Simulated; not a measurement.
# Moving the knobs of a GW run on Si2N2O (Sinoite)

Aim: change settings of a G0W0 run on Si2N2O (Sinoite) and see what moves.

Calculated with an electronic-structure code; G0W0 on LDA, plane waves, PAW; PAW set soft_1.

## (1) Set-up

Symmetry: Cmc2_1, No. 36, orthorhombic system. Conventional cell: a = 8.869 Å, b = 5.493 Å, c = 4.849 Å, α = 90.00°, β = 90.00°, γ = 90.00°. Nearest to Si lie 1 O at 1.62 Å and 3 N at 1.72 Å. Nearest to N lie 3 Si at 1.72 Å. O has 2 Si at 1.62 Å nearest. Farther neighbours and most contacts between anions are not listed.

Structure file:

```cif
data_structure
_symmetry_space_group_name_H-M 'Cmc2_1'
_symmetry_Int_Tables_number 36
_cell_length_a 8.8690
_cell_length_b 5.4930
_cell_length_c 4.8490
_cell_angle_alpha 90.000
_cell_angle_beta 90.000
_cell_angle_gamma 90.000
_cell_volume 236.23
loop_
_atom_site_label
_atom_site_type_symbol
_atom_site_symmetry_multiplicity
_atom_site_Wyckoff_symbol
_atom_site_fract_x
_atom_site_fract_y
_atom_site_fract_z
_atom_site_occupancy
Si1 Si 8 b 0.17712 0.84974 0.72439 1
N1 N 8 b 0.21948 0.87648 0.38023 1
O1 O 4 a 0.50000 0.29221 0.77477 1
```

Geometry: measured cell, ions relaxed with LDA. The runs that relaxed it are not among those shown.

## (2) The base run: 2×2×2 mesh, 301 empty bands, screening to 108 eV, PAW set soft_1 files

Now the one-shot GW correction: screening in the RPA, then the self-energy of the levels asked for. This step takes PAW set soft_1 files.

input.yaml reads:

```yaml
crystal:
  lattice:
    - [4.4345, -2.7465, 0.0]
    - [4.4345, 2.7465, 0.0]
    - [0.0, 0.0, 4.849]
  atoms:
    - { symbol: Si, position: [0.0268637667, 0.3273850703, 0.2756089553] }
    - { symbol: Si, position: [0.9731362333, 0.6726149297, 0.7756089553] }
    - { symbol: Si, position: [0.6726149297, 0.9731362333, 0.2756089553] }
    - { symbol: Si, position: [0.3273850703, 0.0268637667, 0.7756089553] }
    - { symbol: "N", position: [0.0959594669, 0.3430010005, 0.6197741386] }
    - { symbol: "N", position: [0.9040405331, 0.6569989995, 0.1197741386] }
    - { symbol: "N", position: [0.6569989995, 0.9040405331, 0.6197741386] }
    - { symbol: "N", position: [0.3430010005, 0.0959594669, 0.1197741386] }
    - { symbol: O, position: [0.7922063002, 0.2077936998, 0.2252338121] }
    - { symbol: O, position: [0.2077936998, 0.7922063002, 0.7252338121] }
kpoints:
  mp_grid: { grid: [2, 2, 2] }
hamiltonian:
  xc: lda
  pseudopotentials: { kind: paw, paw: { folder: soft_1 }, xc_functional: pbe }
scf:
  occupations: { method: fixed }
gw:
  n_empty_bands: 301
  ecut_chi: 108
  qp_bands: [v3, c3]
  qp_kpoints: band_edges
  screening: { model: contour_deformation }
```

Started as:

```
$ dft run input.yaml --threads 3 --pin off --max-ram 92160MiB --backend cuda --events-out ev --progress --plain --runs-dir out --devices 1 --max-vram 13GiB
```

Numbers of over 12 decimals in the logs are rounded to 6 here.

Output:

```text
GPUs: using 1 of 1 available (devices: 1).
Engine: dft, x86_64-unknown-linux-gnu
Pseudopotentials: kind: paw
Pseudopotential: Si, paw, valence charge 4, recommended cutoff 420 eV (normal), soft_1/Si.paw
Pseudopotential: N, paw, valence charge 5, recommended cutoff 420 eV (normal), soft_1/N.paw
Pseudopotential: O, paw, valence charge 6, recommended cutoff 420 eV (normal), soft_1/O.paw
Functional definition: SPW92
  exchange = slater_x
  correlation = pw_c
device memory: the entry about to start is reckoned to put 1.6 GiB on a device that reports 41.2 GiB free (of which the cap on the GPU budget leaves the run 13.0 GiB)
GPU FFT provider: cuFFT
GPU libraries: cuBLAS 13.8.2, cuFFT 12.4.0, cuSOLVER 12.3.4
Crystal: 10 atoms, lattice volume = 118.115 Å³
Basis set: ecut = 420 eV, 2291 PW (Γ)
Bands: 34, of which v1, the nominal top of the filled ones, is band 24 counted from 1 (23 counted from 0)
Symmetry: 4 space group operations
Space group: Cmc21 (ITA 36), of the structure as read, at distance tolerance 4.9e-5 Å
k-points: 6 of 8
Non-local potential: Si, projectors of the file, l = 0: 2, l = 1: 2, l = 2: 1
Non-local potential: N, projectors of the file, l = 0: 2, l = 1: 2, l = 2: 1
Non-local potential: O, projectors of the file, l = 0: 2, l = 1: 2, l = 2: 1
PAW form: soft (Blöchl's): semilocal exchange-correlation on the pseudo side does not see the compensation charge
PAW frozen core: Si, regenerated for the run's functional, and the local potential with it (the file was generated under x = pbe(κ = 0.804, μ = 0.219515), c = pbe(β = 0.066725))
PAW frozen core: N, regenerated for the run's functional, and the local potential with it (the file was generated under x = pbe(κ = 0.804, μ = 0.219515), c = pbe(β = 0.066725))
PAW frozen core: O, regenerated for the run's functional, and the local potential with it (the file was generated under x = pbe(κ = 0.804, μ = 0.219515), c = pbe(β = 0.066725))
PAW one-centre angular grid: Si, 110 points (default); XC on 64 Gauss nodes
PAW one-centre angular grid: N, 110 points (default); XC on 64 Gauss nodes
PAW one-centre angular grid: O, 110 points (default); XC on 64 Gauss nodes
Initial density: superposition of atomic densities (chi_scale 0.1, normalization cell, long waves kept (reshape's long-wave potential 0.08 eV rms))
Initial wavefunctions: pseudopotential atomic-orbital guess
GPU buffer pool allocated for 46656 grid points (all kernels)
GPU transforms: local potential and band sums: pruned to the plane-wave sphere, on 36×36×36
Functional: x = slater, c = lda
SCF iter   1: F=—  HF=-5061.942135 eV  |F-HF|=—  |Δ(HF+E_count)|=         —  Δρ=1.45e-1  dr2=2.66e1  ethr=3.10e-3  ⟨swp⟩=5.0  Hψ=881  notcnv=0  defer=44
[...]
NSCF: frozen V_eff on 1 k-points
SCF converged after 9 iterations
Free energy (F): -5053.242785 eV
Harris-Foulkes:  -5053.242785 eV  (|F-HF|=7.92e-10)
Internal energy: -5053.242785 eV  (E = F + TS)
E sigma→0 (E₀):  -5053.242785 eV
Fermi energy:    5.216302 eV
--- Per-component energies (eV) ---
  E_band       = -93.279176
  E_kinetic    = 1053.664454
  E_local      = -2209.005290  (includes V_loc(G=0)·N_el)
  E_nonlocal   = 344.032863
  E_hartree    = 794.690458
  E_xc         = -607.283107
  E_vxc        = -682.627834  (∫ρ·V_xc dr)
  E_paw        = -2724.707882  (= ΣΔE_a)
  E_vpaw       = -188.728039  (= ΣTr[D̂ρ^β])
  E_aug_tail   = 0.005325  (compensation charges beyond the density's cutoff)
  E_ewald      = -1705.490949
  E_core_change = 0.851342  (= ΣΔE_core)
  E_smearing   = -0.000000  (= −TS)
  E_closure    = 0.000000  (closes the sum)
  Σ components = -5053.242785   (vs F -5053.242785, Δ=0.00e0)
--- Band table (eV; the first three rows and the last of 6) ---
  k-point 0: bands = [... 20 lower, 3.4734, 4.1098, 4.3790, 5.2163, 10.1554, 11.5752, 11.6242, 12.3960, ... 6 higher]
  k-point 1: bands = [... 20 lower, 3.7117, 3.7117, 4.9892, 4.9892, 10.9620, 10.9620, 11.5676, 11.5676, ... 6 higher]
  k-point 2: bands = [... 20 lower, 3.3198, 3.8714, 4.4830, 4.7721, 11.9070, 11.9690, 12.1209, 12.1981, ... 6 higher]
  k-point 5: bands = [... 20 lower, 3.5860, 3.5860, 4.5647, 4.5647, 11.2040, 11.2040, 12.1155, 12.1155, ... 6 higher]
--- G₀W₀: contour deformation, 5 samples at zero and on the imaginary axis and 1 off it, 8 q-points, 301 empty bands' worth ---
  eigenvalues of the whole cell's RPA ε∞ on this k-mesh (on a slab, of 1 + 4πα/V) = 3.0756, 3.3947, 3.4783; static W/v taken at q = 0 is 0.301845
  bands read: the sum over 325 bands ends inside a degenerate multiplet in 3 slots, whose members it reads at an even weight; the widest, k=1: bands 325 to 326 (counted from 1) at 1/2 each
  gw.qp_kpoints: band_edges: 6 of 6 stored k-points solved, in 1 pass; an edge of the gap read off the rows below is read off those points alone
    ik  band        ε_KS         Σx   Σc(E_QP)       V_xc       Z   E_QP_lin       E_QP  E_QP is
     0    22      4.1098   -21.2496     3.4508   -16.7930  0.7910     3.0945     3.1041  root
     0    23      4.3790   -21.6461     3.3920   -17.2823  0.7938     3.3986     3.4071  root
     0    24      5.2163   -22.3599     3.4119   -18.0640  0.7944     4.3256     4.3322  root
     0    25     10.1554    -7.3450    -3.9160   -12.3455  0.8403    11.2479    11.2398  root
     0    26     11.5752    -6.0299    -4.3457   -11.7081  0.8365    12.9211    12.9077  root
     0    27     11.6242    -9.1730    -4.4493   -15.1994  0.8253    13.2203    13.2013  root
     1    22      3.7117   -21.5494     3.5216   -17.0143  0.7916     2.6883     2.6981  root
     1    23      4.9892   -22.6684     3.5011   -18.2619  0.7929     4.0767     4.0838  root
[...]
5    24      4.5647   -21.4683     3.3335   -17.1970  0.7933     3.6190     3.6269  root
     5    25     11.2040    -8.1234    -4.4116   -14.0109  0.8306    12.6960    12.6798  root
     5    26     11.2040    -8.1234    -4.4116   -14.0109  0.8306    12.6960    12.6798  root
     5    27     12.1155    -7.4341    -4.5770   -13.5124  0.8295    13.6348    13.6167  root
```

Run time: 15 s. Hardware: 1 × NVIDIA H100 80GB HBM3 (shared by 6 runs) with 3 threads of AMD EPYC 7R13 (Zen 3), shared host; peak memory 1.2 GiB; 19 s of CPU time.

This step gave:

- bands summed: 325
- RPA ε∞ on this mesh (eigenvalues): 3.076, 3.395, 3.478
- plane waves in the screening matrix: 291
- q-points in the mesh: 8
- G0W0 gap on the mesh: 6.908 eV
- k of the valence top: 0, 0, 0
- k of the conduction bottom: 0, 0, 0
- starting gap on the mesh: 4.939 eV
- Z at the valence top: 0.7944
- Z at the conduction bottom: 0.8403
- least direct G0W0 gap on the computed points: 6.908 eV

The gap on the mesh goes from 4.94 eV to 6.91 eV, a correction of +1.97 eV. Between the two edge states, bare exchange in place of the xc potential would open the gap by 9.30 eV, and correlation takes back 7.33 eV.

## (3) Variant: plasmon pole at a typed frequency

input.yaml, as its differences from that of step 2:

```diff
@@ -24,6 +24,7 @@
 gw:
-  n_empty_bands: 301
-  ecut_chi: 108
+  n_empty_bands: 268
+  ecut_chi: 100
   qp_bands: [v3, c3]
   qp_kpoints: band_edges
-  screening: { model: contour_deformation }
+  screening: { model: godby_needs }
+  plasmon_pole_fit_frequency: 25
```

Output:

```text
GPUs: using 1 of 1 available (devices: 1).
[...]
GPU FFT provider: cuFFT
GPU libraries: cuBLAS 13.8.2, cuFFT 12.4.0, cuSOLVER 12.3.4
Crystal: 10 atoms, lattice volume = 118.115 Å³
Basis set: ecut = 420 eV, 2291 PW (Γ)
Bands: 34, of which v1, the nominal top of the filled ones, is band 24 counted from 1 (23 counted from 0)
[... 1 set-up line as in the run before ...]
[...]
k-points: 6 of 8
[...]
GPU buffer pool allocated for 46656 grid points (all kernels)
[...]
SCF iter   1: F=—  HF=-5061.942135 eV  |F-HF|=—  |Δ(HF+E_count)|=         —  Δρ=1.45e-1  dr2=2.66e1  ethr=3.10e-3  ⟨swp⟩=5.0  Hψ=881  notcnv=0  defer=44
[...]
SCF iter   9: F=-5053.242785 eV  HF=-5053.242785 eV  |F-HF|=7.92e-10  |Δ(HF+E_count)|=   7.49e-8  Δρ=1.83e-6  dr2=5.58e-9  ethr=2.08e-10  ⟨swp⟩=13.0  Hψ=1016  notcnv=0
SCF 1 converged in 9 iterations: F = -5053.242785 eV  dr2 = 5.58e-9
[...]
NSCF: frozen V_eff on 6 k-points
[...]
G₀W₀ screening: q 1/6
[... further progress lines ...]
[...]
SCF converged after 9 iterations
Free energy (F): -5053.242785 eV
[...]
Internal energy: -5053.242785 eV  (E = F + TS)
E sigma→0 (E₀):  -5053.242785 eV
Fermi energy:    5.216302 eV
[...]
--- Band table (eV; the first three rows and the last of 6) ---
  k-point 0: bands = [... 20 lower, 3.4734, 4.1098, 4.3790, 5.2163, 10.1554, 11.5752, 11.6242, 12.3960, ... 6 higher]
  k-point 1: bands = [... 20 lower, 3.7117, 3.7117, 4.9892, 4.9892, 10.9620, 10.9620, 11.5676, 11.5676, ... 6 higher]
  k-point 2: bands = [... 20 lower, 3.3198, 3.8714, 4.4830, 4.7721, 11.9070, 11.9690, 12.1209, 12.1981, ... 6 higher]
  k-point 5: bands = [... 20 lower, 3.5860, 3.5860, 4.5647, 4.5647, 11.2040, 11.2040, 12.1155, 12.1155, ... 6 higher]
--- G₀W₀: ω_p = 25.0000 eV, 8 q-points, 268 empty bands' worth ---
[...]
GN-PPA: 179638/571025 pairs with Re ω̃² < 0 across q-mesh
[...]
0    22      4.1098   -21.2496     3.5169   -16.7930  0.8027     3.1649     3.1702  root
     0    23      4.3790   -21.6461     3.4572   -17.2823  0.8048     3.4676     3.4723  root
     0    24      5.2163   -22.3599     3.4934   -18.0640  0.8038     4.4101     4.4137  root
     0    25     10.1554    -7.3450    -3.8911   -12.3455  0.8469    11.2706    11.2648  root
     0    26     11.5752    -6.0299    -4.2951   -11.7081  0.8442    12.9679    12.9583  root
     0    27     11.6242    -9.1730    -4.3853   -15.1994  0.8326    13.2791    13.2653  root
     1    22      3.7117   -21.5494     3.5866   -17.0143  0.8034     2.7578     2.7632  root
     1    23      4.9892   -22.6684     3.5810   -18.2619  0.8028     4.1599     4.1637  root
[...]
5    24      4.5647   -21.4683     3.4064   -17.1970  0.8036     3.6955     3.6998  root
     5    25     11.2040    -8.1234    -4.3559   -14.0109  0.8375    12.7473    12.7355  root
     5    26     11.2040    -8.1234    -4.3559   -14.0109  0.8375    12.7473    12.7355  root
     5    27     12.1155    -7.4341    -4.5156   -13.5124  0.8376    13.6911    13.6782  root
```

Run time: 12 s. Hardware: 1 × NVIDIA H100 80GB HBM3 (shared by 6 runs) with 3 threads; peak memory 1.2 GiB.

The G0W0 gap on the mesh is 6.851 eV.

Against the base:

```
                   setting                 base       variant
               empty bands                  301           268
     screening cutoff (eV)                  108           100
           frequency model  contour deformation  plasmon pole
plasmon pole fit frequency                    -            25
```

```
                                    quantity  variant   base
                    starting gap on the mesh    4.939  4.939
                        G0W0 gap on the mesh    6.851  6.908
least direct G0W0 gap on the computed points    6.851  6.908
                        Z at the valence top    0.804  0.794
                  Z at the conduction bottom    0.847  0.840
```

## (4) Variant: wavefunction cutoff

input.yaml, as its differences from that of step 3:

```diff
@@ -28,3 +28,4 @@
   qp_kpoints: band_edges
-  screening: { model: godby_needs }
-  plasmon_pole_fit_frequency: 25
+  screening: { model: contour_deformation }
+basis:
+  ecutwfc: 300
```

Output:

```text
Warning: basis.ecutwfc = 300 eV is below the records' recommended 420 eV, and the density's cutoff is lower with it unless basis.ecutrho_ratio is high enough to keep the records' density cutoff: compare with a run at a higher cutoff
GPUs: using 1 of 1 available (devices: 1).
[...]
GPU FFT provider: cuFFT
GPU libraries: cuBLAS 13.8.2, cuFFT 12.4.0, cuSOLVER 12.3.4
Crystal: 10 atoms, lattice volume = 118.115 Å³
Basis set: ecut = 300 eV, 1379 PW (Γ)
Bands: 34, of which v1, the nominal top of the filled ones, is band 24 counted from 1 (23 counted from 0)
[... 1 set-up line as in the run before ...]
[...]
k-points: 6 of 8
[...]
GPU buffer pool allocated for 27000 grid points (all kernels)
[...]
SCF iter   1: F=—  HF=-5059.930136 eV  |F-HF|=—  |Δ(HF+E_count)|=         —  Δρ=1.41e-1  dr2=2.54e1  ethr=3.10e-3  ⟨swp⟩=5.0  Hψ=857  notcnv=0  defer=44
[...]
SCF iter   9: F=-5051.558146 eV  HF=-5051.558146 eV  |F-HF|=2.76e-10  |Δ(HF+E_count)|=   7.19e-8  Δρ=1.58e-6  dr2=3.95e-9  ethr=2.08e-10  ⟨swp⟩=13.0  Hψ=945  notcnv=0
SCF 1 converged in 9 iterations: F = -5051.558146 eV  dr2 = 3.95e-9
[...]
G₀W₀ screening: q 1/6
[... further progress lines ...]
[...]
SCF converged after 9 iterations
Free energy (F): -5051.558146 eV
[...]
Internal energy: -5051.558146 eV  (E = F + TS)
E sigma→0 (E₀):  -5051.558146 eV
Fermi energy:    5.232819 eV
[...]
--- Band table (eV; the first three rows and the last of 6) ---
  k-point 0: bands = [... 20 lower, 3.4768, 4.1143, 4.3867, 5.2328, 10.1261, 11.5752, 11.6199, 12.4002, ... 6 higher]
  k-point 1: bands = [... 20 lower, 3.7086, 3.7086, 4.9945, 4.9945, 10.9539, 10.9539, 11.5536, 11.5536, ... 6 higher]
  k-point 2: bands = [... 20 lower, 3.3233, 3.8666, 4.4907, 4.7771, 11.9067, 11.9700, 12.1168, 12.1783, ... 6 higher]
  k-point 5: bands = [... 20 lower, 3.5934, 3.5934, 4.5722, 4.5722, 11.1992, 11.1992, 12.1126, 12.1126, ... 6 higher]
[...]
0    22      4.1143   -21.2124     3.5018   -16.7480  0.7917     3.1429     3.1517  root
     0    23      4.3867   -21.6064     3.4399   -17.2308  0.7945     3.4431     3.4510  root
     0    24      5.2328   -22.3124     3.4674   -17.9987  0.7953     4.3804     4.3865  root
     0    25     10.1261    -7.3944    -3.9079   -12.4015  0.8403    11.2336    11.2253  root
     0    26     11.5752    -6.0212    -4.3236   -11.6994  0.8364    12.9437    12.9298  root
     0    27     11.6199    -9.1769    -4.4198   -15.1988  0.8254    13.2418    13.2220  root
     1    22      3.7086   -21.5184     3.5743   -16.9746  0.7921     2.7302     2.7392  root
     1    23      4.9945   -22.6260     3.5564   -18.2062  0.7937     4.1247     4.1312  root
[...]
5    24      4.5722   -21.4283     3.3858   -17.1466  0.7940     3.6691     3.6762  root
     5    25     11.1992    -8.1218    -4.3866   -14.0061  0.8307    12.7137    12.6969  root
     5    26     11.1992    -8.1218    -4.3866   -14.0061  0.8307    12.7137    12.6969  root
     5    27     12.1126    -7.4324    -4.5509   -13.5098  0.8295    13.6578    13.6390  root
```

Elapsed: 14 s, on 1 × NVIDIA H100 80GB HBM3 (shared by 6 runs) with 3 threads; peak memory 1.1 GiB; 19 s of CPU time.

The G0W0 gap on the mesh is 6.839 eV.

Against the base:

```
              setting  base  variant
          empty bands   301      268
screening cutoff (eV)   108      100
         typed cutoff     -      300
```

```
                                    quantity  variant   base
                    starting gap on the mesh    4.893  4.939
                        G0W0 gap on the mesh    6.839  6.908
least direct G0W0 gap on the computed points    6.839  6.908
                        Z at the valence top    0.795  0.794
                  Z at the conduction bottom    0.840  0.840
```

## (5) Results

```
base                              : 6.91 eV, 15 s
plasmon pole at a typed frequency : 6.85 eV, 12 s
wavefunction cutoff               : 6.84 eV, 14 s
```

**Reading.** Plasmon pole at a typed frequency: the gap moves by −0.06 eV. The variant differs from the base in empty bands, screening cutoff, frequency model and plasmon pole fit frequency together, so the change can't be laid to one of them. Wavefunction cutoff: the gap moves by −0.07 eV (the plane-wave cutoff goes from 420 to 300 eV). The variant differs from the base in empty bands, screening cutoff and typed cutoff together, so the change can't be laid to one of them. All runs here use a coarse mesh and modest cutoffs; they test settings and are not final values. The 2×2×2 mesh is coarse for this cell (its supercell is 10 Å along the shortest edge). The RPA ε∞ on it, from the LDA start, is 3.08, 3.39 and 3.48; such meshes misread the long-range screening, most where the gap is narrow.

[Paths, hosts, dates, memory and timing lines, banners, echoed tables and standing remarks are left out of the program output.]

[Logs are printed without paths, hosts, clocks, repeated set-up lines and the standing remarks that a program may print on its own settings, such as how far it seeks lower states.]

[Runs of the session that timed out or met a known fault of the program may be left out.]

[Cells called generated may have been cut or substituted from an entry of the Crystallography Open Database or the Materials Project.]

[Hosts, paths, dates, database ids (printed as entryN), source tags and the programs' standing remarks are cut or masked in the printed files.]
